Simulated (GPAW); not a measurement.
# Angle-resolved view of the (111) face of fcc Al (5-atom slab)

How far below the vacuum do the levels of the (111) face of fcc Al (5-atom slab) lie, and where along the normal do they sit?

What experiments report for this system:
- Work function, clean Al(111): 4.24 eV (quoted literature experimental value). Quoted in “Microstructure, Corrosion and Mechanical Properties of TiC Particles/Al-5Mg Composite Fillers for Tungsten Arc Welding of 5083 Aluminum Alloy”, 2019, pmc:6766326.

Calculated with GPAW 26.7.0; DFT, PBEsol, PAW datasets of GPAW, plane waves, scalar-relativistic.

## 1. Set-up

The cell holds 5 atoms: 5 Al. Its edges and angles: a = 2.864 Å, b = 2.864 Å, c = 23.353 Å, α = 90.0°, β = 90.0°, γ = 60.0°. It derives from Al. How the cell was made: stoichiometric; both faces alike; layers: 5. Regions: L1, 1 atom (1 Al); L2, 1 atom (1 Al); L3, 1 atom (1 Al); rest, 2 atoms (2 Al). Vacuum lies along c.

As a file:

```xyz
5
Lattice="2.8638 0.0000 0.0000 1.4319 2.4801 0.0000 0.0000 0.0000 23.3531" Properties=species:S:1:pos:R:3
Al    0.0000    0.0000   16.3531
Al    2.8638    1.6534   14.0148
Al    1.4319    0.8267   11.6765
Al    0.0000    0.0000    9.3383
Al    2.8638    1.6534    7.0000
```

## 2. Relaxing the atoms

Levels and vacuum steps follow bond lengths, so the atoms are relaxed first. 1 atoms are held to stand for the bulk.

Contents of run.py:

```python
import json
import numpy as np
from ase import Atoms
from ase.parallel import paropen
from gpaw import GPAW, PW, FermiDirac, Mixer, MixerDif, setup_paths
from ase.constraints import FixAtoms
from ase.optimize import BFGS

setup_paths.insert(0, '.')
atoms = Atoms(['Al', 'Al', 'Al', 'Al', 'Al'],
              cell=[[2.863782, 0.0, 0.0], [1.431891, 2.480108, 0.0], [0.0, 0.0, 23.353074]],
              scaled_positions=[[0.0, 0.0, 0.700254], [0.666667, 0.666667, 0.600127], [0.333333, 0.333333, 0.5], [0.0, 0.0, 0.399873], [0.666667, 0.666667, 0.299746]],
              pbc=(True, True, True))
params = dict(mode=PW(420),
              xc='PBEsol',
              kpts={'size': (12, 12, 1), 'gamma': True},
              occupations=FermiDirac(0.05),
              nbands=-8,
              maxiter=200,
              txt='gs.txt',
              mixer=Mixer(0.05, 8, 80))
atoms.set_constraint(FixAtoms([2]))
atoms.calc = calc = GPAW(**params)
opt = BFGS(atoms, trajectory='relax.traj', logfile='relax.log')
done = opt.run(fmax=0.03, steps=45)
atoms.get_potential_energy()
ef = calc.get_fermi_level()
nk, ns = len(calc.get_ibz_k_points()), calc.get_number_of_spins()
out = dict(free=atoms.get_potential_energy(force_consistent=True), ef=ef, nel=calc.get_number_of_electrons(), cell=atoms.cell[:], frac=atoms.get_scaled_positions(wrap=False),
           eig=[[calc.get_eigenvalues(k, s) for k in range(nk)] for s in range(ns)], forces=atoms.get_forces(apply_constraint=False), done=bool(done))
out['v'] = calc.get_electrostatic_potential().mean(axis=(0, 1))
with paropen('out.json', 'w') as f:
    json.dump(out, f, default=lambda a: a.tolist())
```

The run is started by

```sh
> gpaw-setup -f PBEsol Al > setup.log
> OMP_NUM_THREADS=1 mpirun -n 2 gpaw python run.py > run.log
```

Numbers of over 12 decimals in the logs are rounded to 6 here.

The program printed:

```text
__  _  _
 | _ |_)|_||  |
 |__||  | ||/\| - 26.7.0

units:  Angstrom and eV
cores:  2
OpenMP: True

Versions:

Paths:
        _gpaw.cpython-312-x86_64-linux-gnu.so

Git-hashes:

OMP_NUM_THREADS: 1

Environment variables:
  GPAW_CPUPY:          False
  GPAW_DEBUG:          False
  GPAW_MPI_BACKEND:    cgpaw
  GPAW_MPI_OPTIONS:    None
  GPAW_NO_C_EXTENSION: False
  GPAW_NO_GPU_MPI:     False
  GPAW_TRACE:          False
  GPAW_USE_GPUS:       False

Input parameters:
  mode=PW(ecut=420.0),
  kpts=MonkhorstPack(size=(12, 12, 1), gamma=True),
  maxiter=200,
  mixer=Pulay(name='pulay', nmaxold=8, beta=0.05, weight=80, sigma=0.015, g_ss=None),
  nbands=-8,
  occupations=Occupations(name='fermi-dirac', width=0.05, fixmagmom=False),
  xc=XC(name='PBEsol')

Diagonalizing LCAO Hamiltonian
Converting LCAO to pw mode

       Al

               Al

           Al

       Al

               Al

Atoms  # Å, Bohr magnetons
|   | symbol |        x |        y |         z |    initial magnetic moments |
|---|--------|----------|----------|-----------|-----------------------------|
| 0 |     Al | 0.000000 | 0.000000 | 16.353083 | ( 0.0000,  0.0000,  0.0000) |
| 1 |     Al | 2.863783 | 1.653406 | 14.014810 | ( 0.0000,  0.0000,  0.0000) |
| 2 |     Al | 1.431890 | 0.826702 | 11.676537 | ( 0.0000,  0.0000,  0.0000) |
| 3 |     Al | 0.000000 | 0.000000 |  9.338264 | ( 0.0000,  0.0000,  0.0000) |
| 4 |     Al | 2.863783 | 1.653406 |  6.999991 | ( 0.0000,  0.0000,  0.0000) |

Unit cell  # Å
| periodic |        x |        y |         z |   lengths |    angles |
|----------|----------|----------|-----------|-----------|-----------|
|      yes | 2.863782 | 0.000000 |  0.000000 |  2.863782 | 90.000000 |
|      yes | 1.431891 | 2.480108 |  0.000000 |  2.863782 | 90.000000 |
|      yes | 0.000000 | 0.000000 | 23.353074 | 23.353074 | 60.000000 |

Number of symmetries: 1
Symmetry operations  # r_c * U_cc + t_c -> r_c
|   | kind |            matrix            |
|---|------|------------------------------|
| 0 |  E   |  1, 0, 0,  0, 1, 0,  0, 0, 1 |

BZ-sampling:
  Number of BZ points: 144
  Number of IBZ points: 74

  Monkhorst-Pack size: [12, 12, 1]
  Monkhorst-Pack shift: [0.041667, 0.041667, 0.0]

K-points  # in reciprocal-cell coordinates
|     |                                coordinates |     weight |
|-----|--------------------------------------------|------------|
|   0 | ( -0.00000000,  -0.00000000,   0.00000000) | 0.00694444 |
|   1 | ( -0.00000000,   0.08333333,   0.00000000) | 0.01388889 |
|   2 | ( -0.00000000,   0.16666667,   0.00000000) | 0.01388889 |
|   3 | ( -0.00000000,   0.25000000,   0.00000000) | 0.01388889 |
|   4 | ( -0.00000000,   0.33333333,   0.00000000) | 0.01388889 |
|   5 | ( -0.00000000,   0.41666667,   0.00000000) | 0.01388889 |
|   6 | ( -0.00000000,   0.50000000,   0.00000000) | 0.00694444 |
|   7 | (  0.08333333,  -0.41666667,   0.00000000) | 0.01388889 |
|   8 | (  0.08333333,  -0.33333333,   0.00000000) | 0.01388889 |
|   9 | (  0.08333333,  -0.25000000,   0.00000000) | 0.01388889 |
| ... |                                            |            |
|  73 | (  0.50000000,   0.50000000,   0.00000000) | 0.00694444 |

Plane wave coefficients: 3271
Cutoff: 420.0 eV

Spin-components: 1 (collinear spins)
Bands:           15
Projectors:      25
Spin-degeneracy: 2
Datatype:        complex128

  Storage: CPU
  Wave functions: 58_092_960 bytes (29_046_480 per core)
  Projectors: 73_584_416 bytes (36_792_208 per core)

Parallelization:
  kpt:    2
  domain: 1
  band:   1

Density:
  Valence electrons: 15.0
  Components: 1
  Grid points: [ 14  14 112]
  Charge: 0.0  # |e|

Potential:
  Grid points: [ 14  14 112]

species:
  Al:
    name:    Aluminium
    Z:       13.0
    valence: 3
    core:    10
    charge:  0.0  # [|e|]
    compensation charges:
      type: gauss
      rc: 0.34  # [Å]
      lmax: 2
    cutoffs:
      filter: 1.91  # [Å]
      core: 2.36  # [Å]
    projectors
    | kind |    occ | energy [eV] | rcut [Å] |
    |------|--------|-------------|----------|
    |   3s |  2.000 |      -7.715 |    1.085 |
    |   3p |  1.000 |      -2.689 |    1.085 |
    |    s |        |      19.497 |    1.085 |
    |    p |        |      24.522 |    1.085 |
    |    d |        |       0.000 |    1.085 |

    Using partial waves for Al as LCAO basis

Reference energy: -32950.638634  # eV

eigensolver:
  PPCG
  Converge bands: occupied
  niter=2

density mixing:
  Pulay-Mixer
  Linear mixing parameters: 0.05
  Old densities: 8
  Fourier metric: weight=80, sigma=0.015

occupation numbers:
  Fermi-Dirac:
    width: 0.0500  # eV

poisson solver:
  ecut: 3360.0  # eV

xc functional:
  name: PBEsol with 2 nearest neighbor stencil

Initialization done in: 2.597 s

convergence criteria:
- Maximum [total energy] change in last 3 cyles: 0.0005 eV / valence electron
- Maximum integral of absolute [dens]ity change: 0.0001 electrons / valence electron
- Maximum integral of absolute [eigenst]ate change: 4e-08 eV^2 / valence electron
maximum number of iterations: 200

SCF iterations
|iter     |     time |      energy | eigst |  dens |
|---------|----------|-------------|-------|-------|
|iter:   1|          |  -19.780178 | -0.14 |       |
|iter:   2|          |  -19.665271 | -1.56 | -0.89 |
|iter:   3|          |  -19.634024 | -2.88 | -0.95 |
|iter:   4|          |  -19.583672 | -2.73 | -0.99 |
|iter:   5|          |  -19.575906 | -3.18 | -1.16 |
|iter:   6|          |  -19.572728 | -3.32 | -1.47 |
|iter:   7|          |  -19.571959c| -4.40 | -1.87 |
|iter:   8|          |  -19.569600c| -3.87 | -1.96 |
|iter:   9|          |  -19.568136c| -4.75 | -2.31 |
|iter:  10|          |  -19.568104c| -5.19 | -2.71 |
|iter:  11|          |  -19.568118c| -5.78 | -2.99 |
|iter:  12|          |  -19.568109c| -6.77 | -3.34 |
|iter:  13|          |  -19.568129c| -6.54 | -3.39 |
|iter:  14|          |  -19.568129c| -7.68c| -4.28c|

Converged in 14 steps
SCF loop duration: 26.450 s (1.889 s/step)
Energy contributions relative to reference atoms: (reference = -32950.638634)

Energy contributions:
  Kinetic:          15.265217
  Coulomb:          -7.512824
  Zero:             -0.026148
  External:          0.000000
  Xc:              -27.285341
  Entropy:          -0.018066
  Spinorbit:         0.000000
  ----------------------------
  Free energy:     -19.577162
  Extrapolated:    -19.568129

dipole moment: (-12.672544, -7.316497, -0.000038)  # |e|*Ang

Fermi level: 1.487
Eigenvalues  # (at kpt = [-0.000, -0.000, 0.000])
| band index |      eig [eV] | occ [0-2] |
|------------|---------------|-----------|
[...]
|iter:   5|          |  -19.569408c| -6.43 | -3.14 |
|iter:   6|          |  -19.569425c| -6.62 | -3.27 |
|iter:   7|          |  -19.569430c| -7.61c| -3.69 |
|iter:   8|          |  -19.569427c| -7.92c| -3.78 |
|iter:   9|          |  -19.569427c| -8.04c| -4.20c|

Converged in 9 steps
SCF loop duration: 16.105 s (1.789 s/step)
Energy contributions relative to reference atoms: (reference = -32950.638634)

Energy contributions:
  Kinetic:          15.203791
  Coulomb:          -7.462588
  Zero:             -0.027722
  External:          0.000000
  Xc:              -27.273915
  Entropy:          -0.017985
  Spinorbit:         0.000000
  ----------------------------
  Free energy:     -19.578420
  Extrapolated:    -19.569427

dipole moment: (-12.669028, -7.314467, 0.000023)  # |e|*Ang

Fermi level: 1.489
Eigenvalues  # (at kpt = [-0.000, -0.000, 0.000])
| band index |      eig [eV] | occ [0-2] |
|------------|---------------|-----------|
[...]
No gap
No difference between direct/indirect transitions

Forces  # eV/Ang
|        x |        y |        z |
|----------|----------|----------|
|  0.00000 |  0.00000 | -0.03540 |  # Al   0
| -0.00000 | -0.00000 | -0.00264 |  # Al   1
|  0.00000 |  0.00000 | -0.00008 |  # Al   2
| -0.00000 | -0.00000 |  0.00264 |  # Al   3
| -0.00000 | -0.00000 |  0.03548 |  # Al   4

Force computation time: 0.312  # s

       Al

               Al

           Al

       Al

               Al

Atoms  # Å, Bohr magnetons
|   | symbol |        x |        y |         z |    initial magnetic moments |
|---|--------|----------|----------|-----------|-----------------------------|
| 0 |     Al | 0.000000 | 0.000000 | 16.354589 | ( 0.0000,  0.0000,  0.0000) |
| 1 |     Al | 2.863783 | 1.653406 | 13.999678 | ( 0.0000,  0.0000,  0.0000) |
| 2 |     Al | 1.431890 | 0.826702 | 11.676537 | ( 0.0000,  0.0000,  0.0000) |
| 3 |     Al | 0.000000 | 0.000000 |  9.353383 | ( 0.0000,  0.0000,  0.0000) |
| 4 |     Al | 2.863783 | 1.653406 |  6.998435 | ( 0.0000,  0.0000,  0.0000) |

Unit cell  # Å
| periodic |        x |        y |         z |   lengths |    angles |
|----------|----------|----------|-----------|-----------|-----------|
|      yes | 2.863782 | 0.000000 |  0.000000 |  2.863782 | 90.000000 |
|      yes | 1.431891 | 2.480108 |  0.000000 |  2.863782 | 90.000000 |
|      yes | 0.000000 | 0.000000 | 23.353074 | 23.353074 | 60.000000 |

Initialization done in: 0.450 s

convergence criteria:
- Maximum [total energy] change in last 3 cyles: 0.0005 eV / valence electron
- Maximum integral of absolute [dens]ity change: 0.0001 electrons / valence electron
- Maximum integral of absolute [eigenst]ate change: 4e-08 eV^2 / valence electron
maximum number of iterations: 200

SCF iterations
|iter     |     time |      energy | eigst |  dens |
|---------|----------|-------------|-------|-------|
|iter:   1|          |  -19.569467c| -6.46 |       |
|iter:   2|          |  -19.569469c| -7.72c| -3.50 |
|iter:   3|          |  -19.569466c| -7.64c| -3.64 |
|iter:   4|          |  -19.569460c| -7.45c| -3.77 |
|iter:   5|          |  -19.569458c| -8.14c| -4.26c|

Converged in 5 steps
SCF loop duration: 8.175 s (1.635 s/step)
Energy contributions relative to reference atoms: (reference = -32950.638634)

Energy contributions:
  Kinetic:          15.227267
  Coulomb:          -7.480040
  Zero:             -0.027730
  External:          0.000000
  Xc:              -27.279960
  Entropy:          -0.017991
  Spinorbit:         0.000000
  ----------------------------
  Free energy:     -19.578454
  Extrapolated:    -19.569458

dipole moment: (-12.669641, -7.314821, -0.002636)  # |e|*Ang

Fermi level: 1.490
Eigenvalues  # (at kpt = [-0.000, -0.000, 0.000])
| band index |      eig [eV] | occ [0-2] |
|------------|---------------|-----------|
[...]
No gap
No difference between direct/indirect transitions

Forces  # eV/Ang
|        x |        y |        z |
|----------|----------|----------|
|  0.00000 |  0.00000 | -0.03304 |  # Al   0
| -0.00000 | -0.00000 | -0.00491 |  # Al   1
|  0.00000 |  0.00000 | -0.00003 |  # Al   2
| -0.00000 | -0.00000 |  0.00480 |  # Al   3
| -0.00000 | -0.00000 |  0.03316 |  # Al   4

Force computation time: 0.315  # s

       Al

               Al

           Al

       Al

               Al

Atoms  # Å, Bohr magnetons
|   | symbol |         x |         y |         z |    initial magnetic moments |
|---|--------|-----------|-----------|-----------|-----------------------------|
| 0 |     Al |  0.000000 |  0.000000 | 16.343853 | ( 0.0000,  0.0000,  0.0000) |
| 1 |     Al |  2.863782 |  1.653406 | 13.995594 | ( 0.0000,  0.0000,  0.0000) |
| 2 |     Al |  1.431890 |  0.826702 | 11.676537 | ( 0.0000,  0.0000,  0.0000) |
| 3 |     Al | -0.000000 | -0.000000 |  9.357443 | ( 0.0000,  0.0000,  0.0000) |
| 4 |     Al |  2.863783 |  1.653406 |  7.009240 | ( 0.0000,  0.0000,  0.0000) |

Unit cell  # Å
| periodic |        x |        y |         z |   lengths |    angles |
|----------|----------|----------|-----------|-----------|-----------|
|      yes | 2.863782 | 0.000000 |  0.000000 |  2.863782 | 90.000000 |
|      yes | 1.431891 | 2.480108 |  0.000000 |  2.863782 | 90.000000 |
|      yes | 0.000000 | 0.000000 | 23.353074 | 23.353074 | 60.000000 |

Initialization done in: 0.441 s

convergence criteria:
- Maximum [total energy] change in last 3 cyles: 0.0005 eV / valence electron
- Maximum integral of absolute [dens]ity change: 0.0001 electrons / valence electron
- Maximum integral of absolute [eigenst]ate change: 4e-08 eV^2 / valence electron
maximum number of iterations: 200

SCF iterations
|iter     |     time |      energy | eigst |  dens |
|---------|----------|-------------|-------|-------|
|iter:   1|          |  -19.579525 | -3.75 |       |
|iter:   2|          |  -19.571296 | -4.52 | -1.92 |
|iter:   3|          |  -19.570887 | -5.70 | -2.44 |
|iter:   4|          |  -19.570219c| -4.99 | -2.54 |
|iter:   5|          |  -19.570146c| -6.30 | -2.98 |
|iter:   6|          |  -19.569937c| -5.78 | -3.07 |
|iter:   7|          |  -19.569937c| -6.75 | -3.31 |
|iter:   8|          |  -19.569930c| -6.75 | -3.42 |
|iter:   9|          |  -19.569931c| -7.84c| -3.79 |
|iter:  10|          |  -19.569933c| -7.56c| -4.11c|

Converged in 10 steps
SCF loop duration: 18.314 s (1.831 s/step)
Energy contributions relative to reference atoms: (reference = -32950.638634)

Energy contributions:
  Kinetic:          15.558678
  Coulomb:          -7.731324
  Zero:             -0.027965
  External:          0.000000
  Xc:              -27.360167
  Entropy:          -0.018313
  Spinorbit:         0.000000
  ----------------------------
  Free energy:     -19.579089
  Extrapolated:    -19.569933

dipole moment: (2.095432, 1.209798, -0.000557)  # |e|*Ang

Fermi level: 1.487
Eigenvalues  # (at kpt = [-0.000, -0.000, 0.000])
| band index |      eig [eV] | occ [0-2] |
|------------|---------------|-----------|
[...]
|          7 |         2.715 |     0.000 |
|          8 |         4.584 |     0.000 |
|          9 |         5.734 |     0.000 |
|         10 |         5.870 |     0.000 |
|         11 |         7.876 |     0.000 |
|         12 |         8.006 |     0.000 |
|         13 |        10.831 |     0.000 |
|         14 |        10.921 |     0.000 |

No gap
No difference between direct/indirect transitions

Forces  # eV/Ang
|        x |        y |        z |
|----------|----------|----------|
| -0.00000 | -0.00000 | -0.01809 |  # Al   0
| -0.00000 | -0.00000 | -0.01646 |  # Al   1
|  0.00000 |  0.00000 | -0.00051 |  # Al   2
| -0.00000 | -0.00000 |  0.01694 |  # Al   3
| -0.00000 | -0.00000 |  0.01862 |  # Al   4

Force computation time: 0.319  # s

timing:  # [seconds]
  Total:  84.936  # ━━━━━━━━━━━━━━━━━━━━━━━━━━━━━━━━━━━━━━━━━━━━━━━━━━━━━━━━━
  Init:    2.085  # ━╸
  SCF:    78.727  # ━━━━━━━━━━━━━━━━━━━━━━━━━━━━━━━━━━━━━━━━━━━━━━━━━━━━━
  Forces:  1.509  # ━
  Move:    1.864  # ━╸

Max RSS: 240.555  # MiB
```

Elapsed: 87 s, on 2 MPI ranks of Intel Xeon at 2.80GHz (Skylake/Cascade Lake), shared host; 2.8 min of CPU time.

Relaxation path:

| step | energy less that of the first step (eV) | largest force (eV/Å) |
| --- | --- | --- |
| 1 | 0.0000 | 0.0826 |
| 2 | -0.0002 | 0.0765 |
| 3 | -0.0013 | 0.0355 |
| 4 | -0.0013 | 0.0332 |
| 5 | -0.0018 | 0.0186 |

The atoms that moved most (Å):

| atom | dx | dy | dz | length |
| --- | --- | --- | --- | --- |
| Al2 | 0.000 | 0.000 | -0.019 | 0.019 |
| Al4 | 0.000 | 0.000 | 0.019 | 0.019 |
| Al5 | 0.000 | 0.000 | 0.009 | 0.009 |
| Al1 | 0.000 | 0.000 | -0.009 | 0.009 |

The relaxed structure:

```xyz
5
Lattice="2.8638 0.0000 0.0000 1.4319 2.4801 0.0000 0.0000 0.0000 23.3531" Properties=species:S:1:pos:R:3
Al    0.0000    0.0000   16.3439
Al    2.8638    1.6534   13.9956
Al    1.4319    0.8267   11.6765
Al    0.0000    0.0000    9.3574
Al    2.8638    1.6534    7.0092
```

Numbers from this step:

```yaml
free_energy: -19.58 eV
fermi_energy: 1.487 eV
work_function_upper_face: 4.201 eV
work_function_lower_face: 4.201 eV
```

The relaxation ends 0.4 meV an atom lower, with a reported largest force of 0.019 eV/Å.

(Continued in part 2 of 2.)

[Logs are printed without paths, hosts, clocks, repeated set-up lines and the standing remarks that a program may print on its own settings, such as how far it seeks lower states.]

[Hosts, paths, dates, database ids (printed as entryN), source tags and the programs' standing remarks are cut or masked in the printed files.]

[Maps of the electrostatic potential energy from the unnamed code leave out the sawtooth potential of an applied field or a dipole correction, so their vacuum need not be flat; work functions include it.]
